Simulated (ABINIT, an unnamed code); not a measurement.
# A GW chain in ABINIT: CdCl2 (P-4m2), part 3 of 3

How does a plane-wave GW calculation on CdCl2 (P-4m2) run from the first input to the gap?

ABINIT 10.8.3; LDA and many-body steps on it, plane waves. Known limits of the many-body steps: not at the basis limit; d shell near the gap, gap tends to lie low; no spin-orbit coupling; coarse k mesh.

So far. Step 4 (Empty states on the mesh, 2×2×2 mesh, 177 bands): On this mesh the gap is 2.710 eV. Step 5 (Screening, 2×2×2 mesh, 161 bands, screening to 176.9 eV): Local fields lower ε∞ by 15 %. On a Γ-centred mesh this coarse the value itself is usually too large, while a short band sum pulls it down.

**6. Self-energy, 2×2×2 mesh, 161 bands, screening to 176.9 eV**

The self-energy is evaluated for the states that the input lists, and the levels follow from it, in one-shot runs by the linearised quasiparticle equation.

This step: G0W0 on LDA, plane waves, norm-conserving pseudopotentials.

Contents of run.abi:

```
acell 3*1.0 Angstrom
rprim 
  4.077075690000 0.000000000000 0.000000000000
  0.000000000000 4.077075690000 0.000000000000
  0.000000000000 0.000000000000 5.346555530000
ntypat 2
znucl 48 17
natom 3
typat 1 2 2
xred 
  0.500000000000 0.500000000000 0.500000000000
  0.000000000000 0.500000000000 0.231148640000
  0.500000000000 0.000000000000 0.768851360000
pp_dirpath "pseudos"
pseudos "Cd.upf, Cl.upf"
ecut 47
ngkpt 2 2 2
nshiftk 1
shiftk 0 0 0
kptopt 1
chksymbreak 0
istwfk *1
occopt 1
irdwfk 1
optdriver 4
nband 161
gwcalctyp 0
ecutsigx 47
symsigma 1
nkptgw 1
kptgw 
  0.0000000000 0.0000000000 0.0000000000
bdgw 
  16 19
ecuteps 6.5
irdscr 1
ppmodel 1
indata_prefix "in"
outdata_prefix "out"
tmpdata_prefix "tmp"
```

The run is started by

```sh
$ OMP_NUM_THREADS=1 mpirun -n 4 abinit run.abi > log
```

Numbers of over 12 decimals in the logs are rounded to 6 here.

Output:

```text
.Version 10.8.3 of ABINIT. v10.8.2 released Aug 2026.

 Symmetries : space group P-4 m 2 (#115); Bravais tP (primitive tetrag.)
[... echo of the input left out ...]
== DATASET  1 ==================================================================
-   mpi_nproc: 4, omp_nthreads: 1 (-1 if OMP is not activated)

--- !DatasetInfo
iteration_state: {dtset: 1, }
dimensions: {natom: 3, nkpt: 6, mband: 161, nsppol: 1, nspinor: 1, nspden: 1, mpw: 9248, }
cutoff_energies: {ecut:  47.0, pawecutdg:  -1.0, }
electrons: {nelect:   3.40000000E+01, charge:   0.00000000E+00, occopt:   1.00000000E+00, tsmear:   1.00000000E-02, }

 SIGMA: Calculation of the GW corrections

 Based on a program developped by R.W. Godby, V. Olevano, G. Onida, and L. Reining.
 Incorporated in ABINIT by V. Olevano, G.-M. Rignanese, and M. Torrent.
.Using double precision arithmetic ; gwpc =  8

[... cell and pseudopotentials left out ...]
--------------------------------------------------------------------------------

 ==== K-mesh for the wavefunctions ====
 Number of points in the irreducible wedge :     6
[... list of points left out ...]
 Together with  8 symmetry operations and time-reversal symmetry
 yields     8 points in the full Brillouin Zone.

 ==== Q-mesh for screening function ====
 Number of points in the irreducible wedge :     6
[... list of points left out ...]
 Together with  8 symmetry operations and time-reversal symmetry
 yields     8 points in the full Brillouin Zone.

 vcoul_init : cutoff-mode = AUXILIARY_FUNCTION
 q-points for optical limit:   1
     1)      0.000010    0.000020    0.000030
 setmesh: FFT mesh size selected  =    48x   48x   64
          total number of points  =       147456

 Number of electrons calculated from density =   34.0000; Expected =   34.0000
 average of density, n =  0.056691
 r_s =    1.6149
 omega_plasma =   22.9674 [eV]

 === KS Band Gaps ===
  >>>> For spin  1
   Minimum direct gap =   2.7104 [eV], located at k-point      :   0.0000  0.0000  0.0000
   Fundamental gap    =   2.7104 [eV], Top of valence bands at :   0.0000  0.0000  0.0000
                                       Bottom of conduction at :   0.0000  0.0000  0.0000
 SIGMA fundamental parameters:
 PLASMON POLE MODEL  1
 number of plane-waves for SigmaX                 9227
 number of plane-waves for SigmaC and W            503
 number of plane-waves for wavefunctions          9227
 number of bands                                   161
 number of independent spin polarizations            1
 number of spinorial components                      1
 number of k-points in IBZ                           6
 number of q-points in IBZ                           6
 number of symmetry operations                       8
 number of k-points in BZ                            8
 number of q-points in BZ                            8
 number of frequencies for dSigma/dE                 9
 frequency step for dSigma/dE [eV]                0.25
 number of omega for Sigma on real axis              0
 max omega for Sigma on real axis  [eV]           0.00
 zcut for avoiding poles [eV]                     0.10

 EPSILON^-1 parameters (SCR file):
 dimension of the eps^-1 matrix on file            503
 dimension of the eps^-1 matrix used               503
 number of plane-waves for wavefunctions          9227
 number of bands                                   161
 number of q-points in IBZ                           6
 number of frequencies                               2
 number of real frequencies                          1
 number of imag frequencies                          1

 matrix elements of self-energy operator (all in [eV])

 Perturbative Calculation

--- !SelfEnergy_ee
iteration_state: {dtset: 1, }
kpoint     : [   0.000,    0.000,    0.000, ]
spin       : 1
KS_gap     :    2.710
QP_gap     :    5.158
Delta_QP_KS:    2.447
data: !SigmaeeData |
     Band     E0 <VxcDFT>   SigX SigC(E0)      Z dSigC/dE  Sig(E)    E-E0       E
       16   0.014 -15.402 -19.711   2.686   0.787  -0.271 -16.679  -1.277  -1.263
       17   0.014 -15.402 -19.711   2.686   0.787  -0.271 -16.679  -1.277  -1.263
       18   2.724 -11.106  -6.430  -3.262   0.828  -0.208  -9.935   1.170   3.895
       19   5.755  -9.237  -4.508  -3.417   0.839  -0.192  -8.136   1.101   6.856

== END DATASET(S) ==============================================================
================================================================================

 -outvars: echo values of variables after computation  --------
           etotal      0.0000000000E+00
            nband         161
             nkpt           6
          spgroup         115
 [... the other variables as echoed above ...]

 Calculation completed.
```

Numbers from this step:

| Item | Value |
| --- | --- |
| G0W0 gap on the points computed | 5.158 eV |
| starting gap on the mesh | 2.710 eV |
| k of the valence top | 0, 0, 0 |
| k of the conduction bottom | 0, 0, 0 |
| Z at the valence top | 0.787 |
| Z at the conduction bottom | 0.828 |
| least direct G0W0 gap on the computed points | 5.158 eV |

The gap on the mesh goes from 2.71 eV to 5.16 eV, a correction of +2.45 eV.

Limits: finite bands, cutoff and mesh; d shell near the gap, gap tends to lie low; no spin-orbit coupling; coarse k mesh. v1 is the top filled band, c1 the lowest empty one. The levels before and after the correction (eV, zero at the valence-band top of each column):

```tsv
	conduction bottom	valence top
Kohn-Sham	2.71	0.00
G0W0	5.16	0.00
```

```tsv
	level	energy (eV)
Kohn-Sham	Γ v2-v1	0.000
Kohn-Sham	Γ c1	2.710
Kohn-Sham	Γ c2	5.741
G0W0	Γ v2-v1	0.000
G0W0	Γ c1	5.158
G0W0	Γ c2	8.119
```

**8. Summary of results**

| Property | Result |
| --- | --- |
| LDA gap | 2.71 eV, direct |
| G0W0 gap on the mesh | 5.16 eV |
| GW settings | 2×2×2 mesh, 161 bands, screening to 176.9 eV, Godby-Needs plasmon pole |
| known limits | not at the basis limit; d shell near the gap, gap tends to lie low; no spin-orbit coupling; coarse k mesh |

**Reading.** G0W0 moves the gap on the mesh from 2.71 eV to 5.16 eV (+2.45 eV), with Z of 0.79 and 0.83 at the edges. Local fields lower the RPA ε∞ on this mesh from 4.68 to 3.98; a Γ-centred mesh this coarse tends to raise both, most where the direct gap is narrow, while a short band sum lowers them. Only 1 of the mesh's irreducible points was corrected, so a valley elsewhere could overtake. The dearest step here is «empty states on the mesh». Bands and cutoff are finite, so the gap is not at the basis limit. The miss can reach some tenths of an eV and take either sign; the mesh is an error of its own. In the G0W0 run levels were corrected at 1 k point alone, so a gap called «on the mesh» is the least over those, and an edge elsewhere would be missed. The 2×2×2 mesh is coarse for this cell, which bears on the long-range parts of exchange and screening. A d shell, filled or nearly so, lies near the gap. One-shot GW converges very slowly in bands there, not always from below, and on a semilocal start the gap tends to come out low; starts rich in exact exchange can overshoot instead. The many-body steps are scalar-relativistic: spin-orbit coupling is not in them.

[Paths, hosts, dates, memory and timing lines, banners, echoed tables and standing remarks are left out of the program output.]

[Logs are printed without paths, hosts, clocks, repeated set-up lines and the standing remarks that a program may print on its own settings, such as how far it seeks lower states.]

[Runs of the session that timed out or met a known fault of the program may be left out.]

[Hosts, paths, dates, database ids (printed as entryN), source tags and the programs' standing remarks are cut or masked in the printed files.]

[G0W0 gaps are taken among the corrected bands and points alone; a level outside them can change the order at an edge.]

[Where the unnamed code stands beside ABINIT at settings called matched, ABINIT's density can come from a denser mesh and the files from another edition; pairs whose starting gaps differed by over 0.03 eV were left out, so agreement reads better than it is.]
